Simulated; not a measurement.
## HfO2 (P2_1/c): mode 6 against volume, fitted and tested on a withheld row

System: HfO2 (P2_1/c), 8 O and 4 Hf in the cell. From the study “HfO2 (P2_1/c): zone-centre modes under pressure”.

Method: DFT LDA, scalar-relativistic, plane waves, PAW; PAW set soft_1. Settings shared by all rows: cutoff 420 eV, 4×4×4 k-mesh. These are harmonic frequencies at zero temperature: anharmonic shifts, linewidths and thermal expansion are left out. Spin-orbit coupling is left out, which can matter for the heavy elements here. The PAW files were made for PBE; the program adapts parts of them to the functional of the run, but their partial waves stay those of PBE, an approximation that was not tested in this session. Only the zone centre was solved, so an instability at another wavevector cannot show here.

Without the LO-TO term; each mode is tracked from rest by its pattern, and modes that stay within 0.3 cm⁻¹ of each other stand once; the 10 lowest of 33 levels; shape and atoms are relaxed in each cell where symmetry leaves them free.

Results; the value marked ? is withheld:

```csv
volume (Å³/atom),mode 6 (cm⁻¹)
10.01,145.66
10.233,144.94
10.455,143.63
10.678,141.65
10.9,138.85
11.011,?
11.122,134.99
11.345,130.30
11.567,125.40
11.79,120.58
```

Fit the rows given and predict the mode 6 at volume = 11.011 Å³/atom.

**Law.** A mode obeys ln ω = const − γ ln V where its Grüneisen parameter γ is constant; over this range γ drifts, so a cubic in u = ln(V/11.011) is fitted. In symbols, ln ω = c0 + c1 u + c2 u² + c3 u³, with mode 6 in cm⁻¹.

**Fit.** Least squares on 9 rows gives c0 = 4.9184, c1 = -1.3513, c2 = -7.46753 and c3 = -1.0389.

```csv
volume (Å³/atom),ln ω,computed,fit,computed − fit
10.01,4.9813,145.66,145.512,0.148
10.233,4.9763,144.94,145.145,-0.205
10.455,4.9672,143.63,143.813,-0.183
10.678,4.9534,141.65,141.583,0.067
10.9,4.9334,138.85,138.563,0.287
11.122,4.9052,134.99,134.841,0.149
11.345,4.8698,130.30,130.494,-0.194
11.567,4.8315,125.40,125.661,-0.261
11.79,4.7923,120.58,120.398,0.182
```

At u = 0 the slope gives γ = −c1 = 1.35, and γ changes by −2 c2 = 14.9 per unit of ln V.

**Prediction.** At volume = 11.011 Å³/atom, the fit gives ln ω = 4.9184, so the law predicts 136.784 cm⁻¹. The computed value is 137.05 cm⁻¹, 0.266 above the prediction (0.2 % of it). The row lies between fitted rows, so this is an interpolation.

Measured cost of this study's runs, whether or not they are used above (LDA, HfO2, 12 atoms, k-mesh 4×4×4, cutoff 420 eV), all on 8 threads of Arm Neoverse N1, shared host:

| run | runs | wall time |
| --- | --- | --- |
| cell relaxation | 11 | 48 s to 1.8 min each |
| DFPT phonons | 10 | 5.4 to 6.1 min each |

[Logs are printed without paths, hosts, clocks, repeated set-up lines and the standing remarks that a program may print on its own settings, such as how far it seeks lower states.]

[Hosts, paths, dates, database ids (printed as entryN), source tags and the programs' standing remarks are cut or masked in the printed files.]
